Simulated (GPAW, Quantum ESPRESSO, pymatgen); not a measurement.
# TiSb2: is the PBEsol cell converged?

The experiment: a structure determination of TiSb2 (doi:10.1021/ic070284p, 2007; from the Crystallography Open Database) gives coordinates of symmetry I4/mcm and, in the standard setting, a = 6.6600 Å, c = 5.8180 Å, at 293 K. Of 1 other database entry left by a screen for date, conditions and known doubts (one for each paper, copies merged, outliers from papers on other subjects dropped), 1 agrees within 0.3 % on the edges; its volume differs by -0.4 %. The calculations give a static lattice, without the thermal and zero-point expansion that the measured cell holds, so a cell somewhat smaller than measured can be the better one. Before PBEsol is judged against this, how far do numerical settings move its result?

Main program and level: Quantum ESPRESSO 7.5; plane-wave DFT, scalar-relativistic, without spin-orbit coupling; levels PBEsol, program as each step says.

Most raw output is cut from this account.

**1. The starting structure**

The structure is tetragonal, space group I4/mcm (No. 140). The conventional cell has a = 6.660 Å, b = 6.660 Å, c = 5.818 Å, α = 90.00°, β = 90.00°, γ = 90.00°. Nearest to Ti lie 2 Ti at 2.91 Å and 8 Sb at 2.92 Å. Nearest to Sb lie 1 Sb at 2.85 Å and 4 Ti at 2.92 Å. Farther neighbours are not listed.

As a file:

```cif
data_structure
_symmetry_space_group_name_H-M 'P 1'
_symmetry_Int_Tables_number 1
_cell_length_a 5.5353
_cell_length_b 5.5353
_cell_length_c 5.5353
_cell_angle_alpha 106.033
_cell_angle_beta 106.033
_cell_angle_gamma 116.592
_cell_volume 129.03
loop_
_atom_site_label
_atom_site_type_symbol
_atom_site_fract_x
_atom_site_fract_y
_atom_site_fract_z
_atom_site_occupancy
Ti1 Ti 0.25000 0.25000 0.00000 1
Ti2 Ti 0.75000 0.75000 0.00000 1
Sb3 Sb 0.65156 0.15156 0.80312 1
Sb4 Sb 0.15156 0.34844 0.50000 1
Sb5 Sb 0.34844 0.84844 0.19688 1
Sb6 Sb 0.84844 0.65156 0.50000 1
```

**2. PBEsol, the base run (Quantum ESPRESSO, GBRV 1.5 ultrasoft)**

The work starts with PBEsol at the base settings of this series. The cutoff is 544 eV.

Input file pw.in:

```
&control
  calculation = 'vc-relax'
  pseudo_dir = './'
  outdir = './tmp'
  disk_io = 'none'
  tstress = .true.
  tprnfor = .true.
  forc_conv_thr = 3.89e-04
  etot_conv_thr = 1.0e-4
  nstep = 60
/
&system
  ibrav = 0
  nat = 6
  ntyp = 2
  ecutwfc = 40
  ecutrho = 240
  occupations = 'smearing'
  smearing = 'fd'
  degauss = 0.00367
/
&electrons
  conv_thr = 3.0e-08
  mixing_beta = 0.4
  electron_maxstep = 120
/
&ions
/
&cell
  press_conv_thr = 0.15
/
ATOMIC_SPECIES
  Ti 47.867 ti_pbesol_v1.4.uspp.F.UPF
  Sb 121.760 sb_pbesol_v1.4.uspp.F.UPF
CELL_PARAMETERS angstrom
  -3.33000000 3.33000000 2.90900000
  3.33000000 -3.33000000 2.90900000
  3.33000000 3.33000000 -2.90900000
ATOMIC_POSITIONS crystal
  Ti 0.25000000 0.25000000 0.00000000
  Ti 0.75000000 0.75000000 0.00000000
  Sb 0.65156000 0.15156000 0.80312000
  Sb 0.15156000 0.34844000 0.50000000
  Sb 0.34844000 0.84844000 0.19688000
  Sb 0.84844000 0.65156000 0.50000000
K_POINTS automatic
  8 8 8 0 0 0
```

On the command line:

```
OMP_NUM_THREADS=1 mpirun -n 4 pw.x -nk 4 -in pw.in > pw.x.log
```

Run time: 11 min. Hardware: 4 MPI ranks of Arm Neoverse V1, shared host; peak memory 0.65 GiB; 46 min of CPU time.

Relaxation path:

```
step  energy less that of the first step (eV)  largest force (eV/Å)  volume (Å³)
   1                                   0.0000                0.1702       129.03
   2                                  -0.0173                0.1313       127.65
   3                                  -0.0276                0.0593       125.93
   4                                  -0.0287                0.0282       125.75
   5                                  -0.0296                0.0067       125.75
   6                                  -0.0299                0.0182       125.89
   7                                  -0.0299                0.0144       125.94
   8                                  -0.0299                0.0057       125.95
   9                                  -0.0299                0.0010       125.93
  10                                  -0.0299                0.0001       125.92
  11                                  -0.0292                0.0002       125.92
```

```
conventional cell, symmetrised  before  after  change
                         a (Å)   6.660  6.638  -0.3 %
                         b (Å)   6.660  6.638  -0.3 %
                         c (Å)   5.818  5.715  -1.8 %
              volume (Å³/atom)   21.51  20.99  -2.4 %
```

The atoms that moved most (Å, as changes of fractional coordinates times the final cell):

```csv
atom,dx,dy,dz,length
Sb3,0.009,0.009,0.000,0.013
Sb4,-0.009,0.009,0.000,0.013
Sb5,-0.009,-0.009,0.000,0.013
Sb6,0.009,-0.009,0.000,0.013
```

Final coordinates:

```xyz
6
Lattice="-3.3190 3.3190 2.8576 3.3190 -3.3190 2.8576 3.3190 3.3190 -2.8576" Properties=species:S:1:pos:R:3 pbc="T T T"
Ti    0.0000    0.0000    1.4288
Ti    0.0000    0.0000    4.2863
Sb    1.0155    4.3346    0.0000
Sb    2.3035    1.0155    0.0000
Sb    2.3035   -1.0155    2.8576
Sb    1.0155    2.3035    2.8576
```

Quantum ESPRESSO ends a cell relaxation with one calculation on a basis chosen anew, whose energy isn't comparable with those of the walk. The program keeps the symmetry of the start, so no distortion to lower symmetry was tested.

Conventional cell: a = 6.6381 Å (-0.33 %), c = 5.7151 Å (-1.77 %); volume 20.986 Å³ an atom.

PBEsol: volume error -2.4 %.

**3. PBEsol, k-mesh 4×4×4**

This run takes the base input with another k-mesh, to see whether the cell has converged in Brillouin-zone sampling.

Changes to pw.in since step 2:

```diff
@@ -46,2 +46,2 @@
 K_POINTS automatic
-  8 8 8 0 0 0
+  4 4 4 0 0 0
```

Run time: 3.2 min. Hardware: 4 MPI ranks; peak memory 0.49 GiB; 13 min of CPU time.

Conventional cell: a = 6.6390 Å (-0.32 %), c = 5.7204 Å (-1.68 %); volume 21.011 Å³ an atom.

PBEsol, k-mesh 4×4×4: volume error -2.3 %, against -2.4 % for PBEsol; the edges move by 0.09 % at most.

**4. PBEsol, cutoff 735 eV**

This run takes the base input with another plane-wave cutoff, for wavefunctions and density alike. Stress converges more slowly with the basis than energy does, so cells feel a low cutoff first.

Changes to pw.in since step 3:

```diff
@@ -15,4 +15,4 @@
   ntyp = 2
-  ecutwfc = 40
-  ecutrho = 240
+  ecutwfc = 54
+  ecutrho = 324
   occupations = 'smearing'
@@ -46,2 +46,2 @@
 K_POINTS automatic
-  4 4 4 0 0 0
+  8 8 8 0 0 0
```

Run time: 15 min. Hardware: 4 MPI ranks; peak memory 0.92 GiB.

Conventional cell: a = 6.6384 Å (-0.32 %), c = 5.7174 Å (-1.73 %); volume 20.996 Å³ an atom.

PBEsol, cutoff 735 eV: volume error -2.4 %, against -2.4 % for PBEsol; the edges move by 0.04 % at most.

**5. PBEsol, k-mesh 6×6×6**

Changes to pw.in since step 4:

```diff
@@ -15,4 +15,4 @@
   ntyp = 2
-  ecutwfc = 54
-  ecutrho = 324
+  ecutwfc = 40
+  ecutrho = 240
   occupations = 'smearing'
@@ -46,2 +46,2 @@
 K_POINTS automatic
-  8 8 8 0 0 0
+  6 6 6 0 0 0
```

Run time: 6.2 min. Hardware: 4 MPI ranks; peak memory 0.55 GiB; 25 min of CPU time.

Conventional cell: a = 6.6494 Å (-0.16 %), c = 5.6942 Å (-2.13 %); volume 20.980 Å³ an atom.

PBEsol, k-mesh 6×6×6: volume error -2.4 %, against -2.4 % for PBEsol; the edges move by 0.37 % at most.

**6. PBEsol, cutoff 408 eV**

Changes to pw.in since step 5:

```diff
@@ -15,4 +15,4 @@
   ntyp = 2
-  ecutwfc = 40
-  ecutrho = 240
+  ecutwfc = 30
+  ecutrho = 180
   occupations = 'smearing'
@@ -46,2 +46,2 @@
 K_POINTS automatic
-  6 6 6 0 0 0
+  8 8 8 0 0 0
```

The job ended after 6 min (4 MPI ranks; peak memory 0.48 GiB).

Conventional cell: a = 6.4623 Å (-2.97 %), c = 5.5775 Å (-4.13 %); volume 19.410 Å³ an atom.

The last calculation, on a fresh basis, leaves -13.00 GPa. So large a residue means that the walk and the final basis disagree, and the cell can't be trusted at this setting.

PBEsol, cutoff 408 eV: volume error -9.7 %, against -2.4 % for PBEsol; the edges move by 2.65 % at most.

It is left out of the comparison.

**7. All runs together**

```
                  run  Δa (%)  Δc (%)     c/a  ΔV (%)  largest atom shift from the start (Å)  wall time
               PBEsol   -0.33   -1.77  0.8610    -2.4                                  0.013     11 min
 PBEsol, k-mesh 4×4×4   -0.32   -1.68  0.8616    -2.3                                  0.010    3.2 min
PBEsol, cutoff 735 eV   -0.32   -1.73  0.8613    -2.4                                  0.013     15 min
 PBEsol, k-mesh 6×6×6   -0.16   -2.13  0.8563    -2.4                                  0.012    6.2 min
```

The measured c/a is 0.8736. Shifts are changes of fractional coordinates times the final cell. Quantum ESPRESSO times are on 4 MPI ranks of Arm Neoverse V1, shared host.

**8. Outcome**

```yaml
measured_volume: 21.505 Å³ an atom
pbesol_base_settings: 20.986 Å³ an atom (-2.4 %)
range_over_the_runs_of_the_table: -2.4 to -2.3 %
```

**Reading.** Among the runs of the table, settings move the PBEsol volume by 0.1 points at most (PBEsol, k-mesh 4×4×4) and single edges by 0.36 %, against a volume error of -2.4 % in the base run. A higher cutoff moves no edge by more than 0.04 %; the mesh wasn't tightened in the runs shown. Thermal and zero-point motion add to the measured volume, from a few tenths of a percent in stiff or open networks to a few percent in soft salts, soft metals and crystals of the lightest elements. A static lattice lacks it, so the fair target lies below the measured volume, by an amount that wasn't calculated. The other entries differ from the reference by up to 0.4 % in volume. The series held 10 more runs that this account leaves out, of which 2 used unsound settings on purpose and 3 others didn't finish. Their results may lie outside the ranges given here.

[Logs are printed without paths, hosts, clocks, repeated set-up lines and the standing remarks that a program may print on its own settings, such as how far it seeks lower states.]

[Hosts, paths, dates, database ids (printed as entryN), source tags and the programs' standing remarks are cut or masked in the printed files.]

[Quantum ESPRESSO's closing line is left out.]
